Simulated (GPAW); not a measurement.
**Cost against accuracy in the optics of BaO**

Aim: to see which settings the spectrum of BaO depends on, and what each costs. The cell comes from an older database entry, whose edges can differ from later determinations, mostly by under a per cent.

Program: GPAW 26.7.0. Level of theory: DFT, LDA, plane-wave PAW (GPAW data sets), scalar-relativistic, RPA, optical limit. Results are calculated unless marked as measured.

Report form: the programs' logs are mostly left out.

The database entry behind the starting cell differs from later determinations by our own check (about 0.7 % short), so it need not match the best structure at ambient conditions.

## (1) The starting structure

Symmetry: Fm-3m, No. 225, cubic system. The conventional cell has a = 5.500 Å, b = 5.500 Å, c = 5.500 Å, α = 90.00°, β = 90.00°, γ = 90.00°. Nearest to Ba lie 6 O at 2.75 Å. Nearest to O lie 6 Ba at 2.75 Å. Farther neighbours and most contacts between anions are not listed.

Structure file:

```
Ba O
1.0
     0.00000    2.75000    2.75000
     2.75000    0.00000    2.75000
     2.75000    2.75000    0.00000
Ba O
1 1
Cartesian
  0.0000 0.0000 0.0000
  2.7500 2.7500 2.7500
```

## (2) Ground state

First the ground state: is it a metal or has it a gap?

This step: DFT, LDA, plane-wave PAW (GPAW data sets), scalar-relativistic, ground state (GPAW 26.7.0).

gs.py

```python
from ase import Atoms
from ase.dft.bandgap import bandgap
from gpaw import GPAW, PW, FermiDirac

atoms = Atoms(['Ba', 'O'],
              cell=[[0.000000000000, 2.750000000000, 2.750000000000],
                    [2.750000000000, 0.000000000000, 2.750000000000],
                    [2.750000000000, 2.750000000000, 0.000000000000]],
              scaled_positions=[[0.000000000000, 0.000000000000, 0.000000000000],
                                [0.500000000000, 0.500000000000, 0.500000000000]],
              pbc=[True, True, True])
atoms.calc = GPAW(mode=PW(500), xc='LDA', kpts={'size': (7, 7, 7), 'gamma': True},
                  occupations=FermiDirac(0.05), maxiter=150, txt='gs.txt')
print('energy (eV)', atoms.get_potential_energy())
print('Fermi level (eV)', atoms.calc.get_fermi_level())
print('valence electrons', atoms.calc.get_number_of_electrons())
print('gap (eV)', bandgap(atoms.calc, output=None)[0])
print('direct gap (eV)', bandgap(atoms.calc, direct=True, output=None)[0])
atoms.calc.write('gs.gpw')
```

The run is started by

```
$ OMP_NUM_THREADS=1 python gs.py
```

Wall time 5 s (1 thread of Arm Neoverse V2, shared host); peak memory 0.13 GiB.

Numbers from this step:

| Quantity | Value |
| --- | --- |
| energy | -12.91 eV |
| Fermi energy | 7.924 eV |
| gap on the k-mesh | 1.931 eV |
| direct gap on the mesh | 2.100 eV |
| electrons | 16 |

There is a gap, 1.93 eV on this mesh (points off the mesh can give less), so no carriers' term is needed.

## (3) Bands for the response

At the fixed density, many empty bands are solved on the mesh of the response, since the spectrum sums over them.

This step: DFT, LDA, plane-wave PAW (GPAW data sets), scalar-relativistic, bands at fixed density (GPAW 26.7.0).

nscf.py

```python
from ase.dft.bandgap import bandgap
from gpaw import GPAW, FermiDirac

calc = GPAW('gs.gpw').fixed_density(kpts={'size': (16, 16, 16), 'gamma': True}, nbands=36, convergence={'bands': 30},
                                    occupations=FermiDirac(0.001), txt='nscf.txt')
print('gap (eV)', bandgap(calc, output=None)[0])
print('direct gap (eV)', bandgap(calc, direct=True, output=None)[0])
print('top band over the Fermi level (eV)', min(calc.get_eigenvalues(kpt=k)[29] for k in range(len(calc.get_ibz_k_points()))) - calc.get_fermi_level())
calc.write('full.gpw', mode='all')
```

The run is started by

```
$ OMP_NUM_THREADS=1 python nscf.py
```

Run time: 1.7 min. Hardware: 1 thread; peak memory 0.26 GiB.

Read-outs, printed or worked out from the files:

| Item | Value |
| --- | --- |
| gap on the k-mesh | 1.777 eV |
| direct gap on the mesh | 1.777 eV |

## (4) Dielectric function, RPA

Transitions between filled and empty bands, summed over the zone, give the optical response, so mesh, band count and broadening shape it.

The induced potential is part of this response.

This step: DFT, LDA, plane-wave PAW (GPAW data sets), scalar-relativistic, RPA, optical limit (GPAW 26.7.0).

df.py

```python
from gpaw.response.df import DielectricFunction

df = DielectricFunction('full.gpw', frequencies={'type': 'nonlinear', 'domega0': 0.03, 'omega2': 8},
                        ecut=80,
                        eta=0.1,
                        nbands=30,
                        txt='df.txt')
for direction in ['x']:
    df.get_dielectric_function(xc='RPA', direction=direction, filename=f'df_{direction}.csv')
```

The run is started by

```
$ OMP_NUM_THREADS=1 python df.py
```

Run time: 15 s. Hardware: 1 thread; peak memory 0.32 GiB.

This step gave:

* electronic dielectric constant ε∞, mean over x, y and z (by symmetry where fewer were run): 4.185
* main peak of Im epsilon, first axis: 7.700 eV

The Im ε, E ∥ x has structure finer than the step of the table below, so its rows give means over 0.5 eV, whole bins alone (the curve runs from 0 to 25.0 eV). Peaks (eV: height): 6.44: 4.55, 7.73: 6.00, 21.75: 2.96.

Values under the direct gap are tails of Lorentzian lines. The Im ε, E ∥ x by photon energy; means over each step:

```csv
photon energy (eV),"Im ε, E ∥ x"
0.5,0.0102
1.0,0.0240
1.5,0.0551
2.0,0.338
2.5,0.811
3.0,0.896
3.5,0.957
4.0,1.21
4.5,1.63
5.0,2.02
5.5,2.48
6.0,3.32
6.5,4.31
7.0,3.97
7.5,5.26
8.0,5.25
8.5,4.03
9.0,3.63
9.5,3.01
10.0,2.15
10.5,1.43
11.0,0.962
11.5,0.847
12.0,1.37
12.5,1.29
13.0,1.35
13.5,1.36
14.0,1.21
14.5,1.29
15.0,1.52
15.5,1.59
16.0,1.37
16.5,1.44
17.0,1.48
17.5,1.27
18.0,1.22
18.5,1.35
19.0,1.51
19.5,1.42
20.0,1.36
20.5,1.37
21.0,1.71
21.5,2.46
22.0,2.63
22.5,1.87
23.0,1.36
23.5,1.17
24.0,0.978
24.5,0.762
```

## (5) Bootstrap kernel with scissors of 1.5 eV

A long-range kernel whose strength is iterated with ε.

This step: DFT, LDA, plane-wave PAW (GPAW data sets), scalar-relativistic, linear-response TDDFT with the bootstrap kernel, optical limit (GPAW 26.7.0).

df.py, as its differences from that of step 4:

```diff
@@ -6,4 +6,5 @@
                         nbands=30,
+                        eshift=1.5,
                         txt='df.txt')
 for direction in ['x']:
-    df.get_dielectric_function(xc='RPA', direction=direction, filename=f'df_{direction}.csv')
+    df.get_dielectric_function(xc='Bootstrap', direction=direction, filename=f'df_{direction}.csv')
```

The run is started by

```
$ OMP_NUM_THREADS=1 python df.py
```

Run time: 15 s. Hardware: 1 thread; peak memory 0.32 GiB.

This step gave:

- electronic dielectric constant ε∞, mean over x, y and z (by symmetry where fewer were run): 4.358
- main peak of Im epsilon, first axis: 7.652 eV

The Im ε has structure finer than the step of the table below, so its rows give means over 1 eV, whole bins alone (the curve runs from 0 to 25.0 eV). Peaks (eV: height): base run 6.4: 4.55, 7.7: 6.00, 21.8: 2.96; bootstrap kernel with scissors of 1.5 eV 7.7: 6.88, 9.0: 6.57, 23.2: 2.85.

The runs together. Im ε against photon energy; means over each step:

```csv
photon energy (eV),base run,bootstrap kernel with scissors of 1.5 eV
1,0.0257,0.0136
2,0.371,0.0353
3,0.899,0.154
4,1.25,1.41
5,2.02,1.86
6,3.38,3.22
7,4.26,4.82
8,5.10,6.08
9,3.62,5.79
10,2.15,3.47
11,1.000,2.41
12,1.25,1.21
13,1.33,0.944
14,1.25,1.38
15,1.52,1.36
16,1.42,1.42
17,1.42,1.56
18,1.25,1.49
19,1.46,1.30
20,1.36,1.43
21,1.75,1.45
22,2.54,1.51
23,1.39,2.36
24,0.974,1.48
```

ε∞ goes from 4.18 to 4.36 and the main peak goes from 7.70 to 7.65 eV, at about the same cost with the bands' step included (this step alone took 15 s, against 15 s). Kernel and scissors change together here, so their effects are mixed.

## (6) One more variant

In this try the input is made faulty on purpose, to show what that does.

This step: DFT, LDA, plane-wave PAW (GPAW data sets), scalar-relativistic, RPA, optical limit (GPAW 26.7.0).

df.py

```python
from gpaw.response.df import DielectricFunction

df = DielectricFunction('full.gpw', frequencies={'type': 'nonlinear', 'domega0': 0.03, 'omega2': 8},
                        ecut=80,
                        eta=0.1,
                        nbands=30,
                        txt='df.txt')
for direction in ['w']:
    df.get_dielectric_function(xc='RPA', direction=direction, filename=f'df_{direction}.csv')
```

The run is started by

```
$ OMP_NUM_THREADS=1 python df.py
```

It took 15 s on 1 thread; peak memory 0.32 GiB.

The run ended with an error.

The fault put into the input: a direction that is no axis.

The cure is to go back to the base run's input.

## (7) Broadening, 0.5 eV

The broadening is typed; it stands in for lifetimes and for the finite mesh, and it sets peak heights.

df.py

```python
from gpaw.response.df import DielectricFunction

df = DielectricFunction('full.gpw', frequencies={'type': 'nonlinear', 'domega0': 0.03, 'omega2': 8},
                        ecut=80,
                        eta=0.5,
                        nbands=30,
                        txt='df.txt')
for direction in ['x']:
    df.get_dielectric_function(xc='RPA', direction=direction, filename=f'df_{direction}.csv')
```

The run is started by

```
$ OMP_NUM_THREADS=1 python df.py
```

It took 15 s on 1 thread; peak memory 0.32 GiB.

Numbers from this step:

| Quantity | Value |
| --- | --- |
| electronic dielectric constant ε∞, mean over x, y and z (by symmetry where fewer were run) | 4.162 |
| main peak of Im epsilon, first axis | 7.745 eV |

The Im ε has structure finer than the step of the table below, so its rows give means over 1 eV, whole bins alone (the curve runs from 0 to 25.0 eV). Peaks (eV: height): base run 6.4: 4.55, 7.7: 6.00, 21.8: 2.96; broadening, 0.5 eV 7.7: 4.41, 21.8: 2.12.

The runs together. The Im ε by photon energy; means over each step:

```csv
photon energy (eV),base run,"broadening, 0.5 eV"
1,0.0257,0.116
2,0.371,0.447
3,0.899,0.892
4,1.25,1.32
5,2.02,2.03
6,3.38,3.06
7,4.26,3.89
8,5.10,4.19
9,3.62,3.29
10,2.15,2.20
11,1.000,1.35
12,1.25,1.30
13,1.33,1.34
14,1.25,1.32
15,1.52,1.43
16,1.42,1.42
17,1.42,1.38
18,1.25,1.31
19,1.46,1.40
20,1.36,1.42
21,1.75,1.72
22,2.54,2.01
23,1.39,1.42
24,0.974,1.01
```

ε∞ goes from 4.18 to 4.16 and the main peak goes from 7.70 to 7.74 eV, at about the same cost with the bands' step included (this step alone took 15 s, against 15 s).

## (8) Fewer bands

Transitions reach only as high as the empty bands summed, and the bands left out also lower the static response.

df.py, as its differences from that of step 7:

```diff
@@ -4,4 +4,4 @@
                         ecut=80,
-                        eta=0.5,
-                        nbands=30,
+                        eta=0.1,
+                        nbands=15,
                         txt='df.txt')
```

The run is started by

```
$ OMP_NUM_THREADS=1 python df.py
```

The job ended after 8.2 s (1 thread; peak memory 0.31 GiB).

Numbers from this step:

```
electronic dielectric constant ε∞, mean over x, y and z (by symmetry where fewer were run) : 4.084
main peak of Im epsilon, first axis                                                        : 7.705 eV
```

The runs together. The Im ε by photon energy; read off at these points:

```csv
photon energy (eV),base run,fewer bands
0.0,0,0
1.0,0.0235,0.0239
2.0,0.295,0.300
3.0,0.879,0.900
4.0,1.16,1.19
5.0,2.14,2.18
6.0,3.14,3.19
6.4,4.39,4.45
7.0,3.75,3.79
7.7,6.00,6.09
8.0,5.46,5.59
9.0,3.66,3.78
10.0,2.18,2.31
11.0,0.903,0.982
12.0,1.40,-
13.0,1.34,-
14.0,1.20,-
15.0,1.51,-
15.4,1.69,-
16.0,1.35,-
17.0,1.51,-
18.0,1.20,-
19.0,1.53,-
20.0,1.37,-
21.0,1.70,-
21.8,2.93,-
22.0,2.60,-
23.0,1.37,-
24.0,0.987,-
```

ε∞ goes from 4.18 to 4.08 and the main peak hardly moves (7.700 to 7.705 eV), at about the same cost with the bands' step included (this step alone took 8.2 s, against 15 s).

The most distinct maxima of the Im ε (base run) lie at 6.44, 7.73 and 21.75 eV, the highest at 7.73 eV. 

## (9) Coarser mesh, 8×8×8

A change of the response mesh tests the sum over the zone.

This step: DFT, LDA, plane-wave PAW (GPAW data sets), scalar-relativistic, bands at fixed density (GPAW 26.7.0).

nscf.py, as its differences from that of step 3:

```diff
@@ -3,3 +3,3 @@
 
-calc = GPAW('gs.gpw').fixed_density(kpts={'size': (16, 16, 16), 'gamma': True}, nbands=36, convergence={'bands': 30},
+calc = GPAW('gs.gpw').fixed_density(kpts={'size': (8, 8, 8), 'gamma': True}, nbands=36, convergence={'bands': 30},
                                     occupations=FermiDirac(0.001), txt='nscf.txt')
```

The run is started by

```
$ OMP_NUM_THREADS=1 python nscf.py
```

It took 20 s on 1 thread; peak memory 0.16 GiB.

Against step 3 (now k-mesh 8×8×8), the gap on the k-mesh stays at 1.78 eV.

## (10) Dielectric function on the coarser mesh, 8×8×8

The spectrum is a sum over the zone, so the mesh is the first thing to converge.

This step: DFT, LDA, plane-wave PAW (GPAW data sets), scalar-relativistic, RPA, optical limit (GPAW 26.7.0).

df.py, as its differences from that of step 8:

```diff
@@ -5,3 +5,3 @@
                         eta=0.1,
-                        nbands=15,
+                        nbands=30,
                         txt='df.txt')
```

The run is started by

```
$ OMP_NUM_THREADS=1 python df.py
```

Run time: 4.8 s. Hardware: 1 thread; peak memory 0.3 GiB.

This step gave:

| Item | Value |
| --- | --- |
| electronic dielectric constant ε∞, mean over x, y and z (by symmetry where fewer were run) | 4.189 |

The sum runs over mesh points 0.25 Å⁻¹ apart with no interpolation, so peaks are partly noise of the mesh and static values carry its error.

The Im ε has structure finer than the step of the table below, so its rows give means over 0.5 eV, whole bins alone (the curve runs from 0 to 25.0 eV). Peaks (eV: height): base run 6.44: 4.55, 7.73: 6.00, 21.75: 2.96; dielectric function on the coarser mesh, 8×8×8 5.61: 3.62, 6.60: 5.14, 7.67: 8.07, 8.21: 5.80, 8.89: 3.96, 9.48: 4.18, 22.02: 2.66.

The runs together. Table of Im ε by photon energy; means over each step:

```csv
photon energy (eV),base run,"dielectric function on the coarser mesh, 8×8×8"
0.5,0.0102,0.0105
1.0,0.0240,0.0250
1.5,0.0551,0.0641
2.0,0.338,0.353
2.5,0.811,0.829
3.0,0.896,0.777
3.5,0.957,1.11
4.0,1.21,0.985
4.5,1.63,1.92
5.0,2.02,1.90
5.5,2.48,2.69
6.0,3.32,3.07
6.5,4.31,4.38
7.0,3.97,3.97
7.5,5.26,5.65
8.0,5.25,4.73
8.5,4.03,4.09
9.0,3.63,3.40
9.5,3.01,3.42
10.0,2.15,2.00
10.5,1.43,1.49
11.0,0.962,0.900
11.5,0.847,0.793
12.0,1.37,1.32
12.5,1.29,1.45
13.0,1.35,1.31
13.5,1.36,1.40
14.0,1.21,1.22
14.5,1.29,1.32
15.0,1.52,1.34
15.5,1.59,1.51
16.0,1.37,1.48
16.5,1.44,1.71
17.0,1.48,1.31
17.5,1.27,1.26
18.0,1.22,1.16
18.5,1.35,1.29
19.0,1.51,1.59
19.5,1.42,1.30
20.0,1.36,1.43
20.5,1.37,1.55
21.0,1.71,1.80
21.5,2.46,2.23
22.0,2.63,2.47
22.5,1.87,1.92
23.0,1.36,1.56
23.5,1.17,1.20
24.0,0.978,0.904
24.5,0.762,0.696
```

ε∞ hardly moves (4.185 to 4.189), in 22 % of the base run's time with the bands' step included (this step alone took 4.8 s, against 15 s).

## (11) Runs side by side

Missteps, static runs and runs along another axis are left out of this table.

Times include the step that made the bands; memory is that of the last step alone.

Times are for 1 thread of Arm Neoverse V2, shared host. The runs compared:

```csv
no.,run,"electronic dielectric constant ε∞, mean over x, y and z (by symmetry where fewer were run)",time,memory (GiB)
1,"dielectric function, RPA",4.185,1.9 min,0.32
2,bootstrap kernel with scissors of 1.5 eV,4.358,1.9 min,0.32
3,"broadening, 0.5 eV",4.162,1.9 min,0.32
4,fewer bands,4.084,1.8 min,0.31
5,"dielectric function on the coarser mesh, 8×8×8 (k not converged)",4.189,25 s,0.3
```

## (12) Results

| Property | Result |
| --- | --- |
| electronic dielectric constant ε∞, mean over x, y and z (by symmetry where fewer were run) (RPA) | 4.18 |
| main peak of Im epsilon, first axis | 7.70 eV |

**Reading.** ε∞, missteps apart, moves most in “bootstrap kernel with scissors of 1.5 eV” (+4 %) and “fewer bands” (-2 %). It changes by under 1 % in “broadening, 0.5 eV” and “dielectric function on the coarser mesh, 8×8×8”. On the mesh the gap is 1.78 eV and the least direct gap 1.78 eV. Across the runs of step 11 the electronic dielectric constant ε∞, mean over x, y and z (by symmetry where fewer were run) runs from 4.08 (fewer bands) to 4.36 (bootstrap kernel with scissors of 1.5 eV), while the wall time spans a factor of 4.6. In the base spectrum excitons and phonon-assisted transitions are missing; LDA gaps are as a rule too small, which pulls the onset down and ε∞ up. Long-range and bootstrap kernels model the attraction of electron and hole only roughly. Spin-orbit coupling is left out although heavy atoms are present. The sum runs over mesh points, so small or evenly spaced maxima can still be ripples of the mesh. In this version of GPAW the matrix elements of the optical limit are incomplete, which can lower ε − 1 by up to a tenth where first-row anions or d states rule, and shift it by more in d metals.

[Machine, clock and banner lines and Python warnings are left out of the logs.]

[Logs are printed without paths, hosts, clocks, repeated set-up lines and the standing remarks that a program may print on its own settings, such as how far it seeks lower states.]

[Hosts, paths, dates, database ids (printed as entryN), source tags and the programs' standing remarks are cut or masked in the printed files.]
